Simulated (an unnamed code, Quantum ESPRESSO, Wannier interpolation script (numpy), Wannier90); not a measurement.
# W: intrinsic spin Hall effect, part 3 of 3

How well does W turn a charge current into a spin current?

Quantum ESPRESSO and Wannier90; PBE, plane waves, spinors with spin–orbit coupling; Wannier interpolation.

So far. Step 8 (Sums over the zone): The model follows the run's bands within 1.5 eV of the Fermi energy to 16 meV r.m.s. and 61 meV at worst, inside the 50 and 400 meV that were set as limits. Step 8 (Sums over the zone): On the meshes from coarse to fine the spin Hall component z:xy at 100 K reads -808, -812 and -810 (hbar/e) S/cm. The last step changes it by under 1 %, so at the Fermi energy the sum has settled for this model.

### 9. Spin Hall conductivity by postw90

Level of this step: PBE plane-wave DFT on spinors with spin-orbit coupling, PseudoDojo norm-conserving fully relativistic potentials; Wannier interpolation, rigid bands, intrinsic parts (Wannier90).

postw90 gives one component by its own formula, as a check of size and sign.

Contents of w.win:

```
(the same file with)
berry = true
berry_task = shc
shc_method = qiao
berry_kmesh = 24 24 24
shc_alpha = 1
shc_beta = 2
shc_gamma = 3
kubo_adpt_smr = false
kubo_smr_fixed_en_width = 0.05
fermi_energy_min = 21.6628
fermi_energy_max = 23.6628
fermi_energy_step = 0.1
```

The run is started by

```
OMP_NUM_THREADS=1 mpirun -n 2 postw90.x w > shc.out
```

The program printed:

```text
[excerpt: banners, tables of k-points and intermediate centres left out]
                                    SYSTEM
                                    ------
                              Lattice Vectors (Ang)
                    a_1    -1.582345   1.582345   1.582345
                    a_2     1.582345  -1.582345   1.582345
                    a_3     1.582345   1.582345  -1.582345
                   Unit Cell Volume:      15.84760  (Ang^3)
                        Reciprocal-Space Vectors (Ang^-1)
                    b_1     0.000000   1.985403   1.985403
                    b_2     1.985403   0.000000   1.985403
                    b_3     1.985403   1.985403   0.000000
 *----------------------------------------------------------------------------*
 |   Site       Fractional Coordinate          Cartesian Coordinate (Ang)     |
 +----------------------------------------------------------------------------+
 | w    1   0.00000   0.00000   0.00000   |    0.00000   0.00000   0.00000    |
 *----------------------------------------------------------------------------*
 *-------------------------------- POSTW90 -----------------------------------*
 |  Number of Wannier Functions               :                18             |
 |  Number of electrons per state             :                 1             |
 |  Scissor shift applied to conduction bands :             0.000             |
 |  Number of valence bands                   :       not defined             |
 |  Fermi energy     :      21 steps from   21.663 to   23.663 eV             |
 |  Output verbosity (1=low, 5=high)          :                 1             |
 |  Timing Level (1=low, 5=high)              :                 1             |
 |  Optimisation (0=memory, 3=speed)          :                 3             |
[... cut ...]
 +----------------------------------------------------------------------------+
 | Completeness relation is fully satisfied [Eq. (B1), PRB 56, 12847 (1997)]  |
 +----------------------------------------------------------------------------+
 |                  b_k Vectors (Ang^-1) and Weights (Ang^2)                  |
 |                  ----------------------------------------                  |
 |            No.         b_k(x)      b_k(y)      b_k(z)        w_b           |
 |            ---        --------------------------------     --------        |
 +----------------------------------------------------------------------------+
 |                           b_k Directions (Ang^-1)                          |
 |                           -----------------------                          |
 |            No.           x           y           z                         |
 |            ---        --------------------------------                     |
 +----------------------------------------------------------------------------+
 Reading restart information from file w.chk :
 written on   at 19:28:19 ... done
 Reading overlaps from w.mmn in get_AA_R
 Reading spin matrices from w.spn in get_SS_R : Created
 Reading spin matrices from w.spn in get_SHC_R : Created
 Reading overlaps from w.mmn in get_SHC_R
 Properties calculated in module  b e r r y
   * Spin Hall Conductivity
     Qiao's SHC (Phys.Rev.B 98.214402)
     Fermi energy scan
 Calculation started
 Interpolation grid: 24 24 24
 Using fixed smearing
       fixed smearing width    0.050 eV
 Output data files related to Spin Hall conductivity:
   * w-shc-fermiscan.dat
 All done: postw90 exiting
```

T = 0 K, mesh [24, 24, 24]. Spin Hall conductivity, z:xy against shift of the Fermi energy, zero at the Fermi energy typed for the model:

```
shift of the Fermi energy (eV)  spin Hall conductivity, z:xy ((hbar/e) S/cm)
                        -1.000                                         -1087
                        -0.900                                         -1075
                        -0.800                                         -1080
                        -0.700                                         -1057
                        -0.600                                          -961
                        -0.500                                         -1033
                        -0.400                                          -962
                        -0.300                                          -829
                        -0.200                                          -772
                        -0.100                                          -713
                         0.000                                          -709
                         0.100                                          -836
                         0.200                                          -680
                         0.300                                          -552
                         0.400                                          -504
                         0.500                                          -543
                         0.600                                          -454
                         0.700                                          -453
                         0.800                                          -362
                         0.900                                          -298
                         1.000                                          -335
```

The scan is centred on the Fermi energy typed for the model. At zero temperature and on this coarse mesh it is a rough check: at zero shift it gives -709, and the dense sum at 100 K gave -810 for this component, at a Fermi energy moved by -75 meV. The two also damp close pairs of states differently (0.05 and 0.02 eV), which matters where spin–orbit splittings are that small.

### 10. A check by hand

The volume an atom is 15.85 Å³, and its cube root, d = 2.51 Å, serves as a length scale. One conductance quantum over that length gives (e²/h)/d = 3.874×10⁻⁵ S / 2.51×10⁻⁸ cm = 1543 S/cm. The computed -810 (ħ/e) × S/cm is -0.52 of that. For a sample with a resistivity of 50 μΩ cm (σ = 2×10⁴ S/cm, a value assumed for the example) the spin Hall angle, θ = (2e/ħ) σ_s/σ, would be 2 × -810/20000 = -8.1 %; authors who leave out the factor 2 quote half of that.

### 11. Outcome

```
spin Hall conductivity z:xy (spin:current,field) at 100 K                                        : -810 (hbar/e) S/cm
orbital Hall conductivity z:xy at 100 K, atom-centred L of d and f shells and p of p-block atoms : 4566 (hbar/e) S/cm
Wannier functions                                                                                : 18, miss along the path 16 meV r.m.s. near the Fermi energy
```

**Reading.** The spin Hall conductivity z:xy is -810 (hbar/e) S/cm, a sizeable value. Within ±1.0 eV this spin Hall component is largest in size, about -1104, with the Fermi energy shifted by -0.85 eV; away from zero shift the mesh wasn't checked. Along the transition series the intrinsic spin Hall conductivity tends to be negative up to about seven s and d electrons an atom and positive beyond, following the sign of L·S. This crystal has 6, and its sign follows the trend. Only the intrinsic part is computed; wherever there are carriers, scattering adds side-jump and skew parts of either sign.

[Logs and program files are shortened in this print: banners, set-up blocks, solver, clock and traceback lines can be left out without a mark of their own.]

[Logs are printed without paths, hosts, clocks, repeated set-up lines and the standing remarks that a program may print on its own settings, such as how far it seeks lower states.]

[Hosts, paths, dates, database ids (printed as entryN), source tags and the programs' standing remarks are cut or masked in the printed files.]

[Where a cell is said to come from a database of computed structures, the database is the Materials Project.]

[Lattice constants of own cells that a recipe calls measured were typed without a cited source.]

[This study's Quantum ESPRESSO runs used version 7.5.]
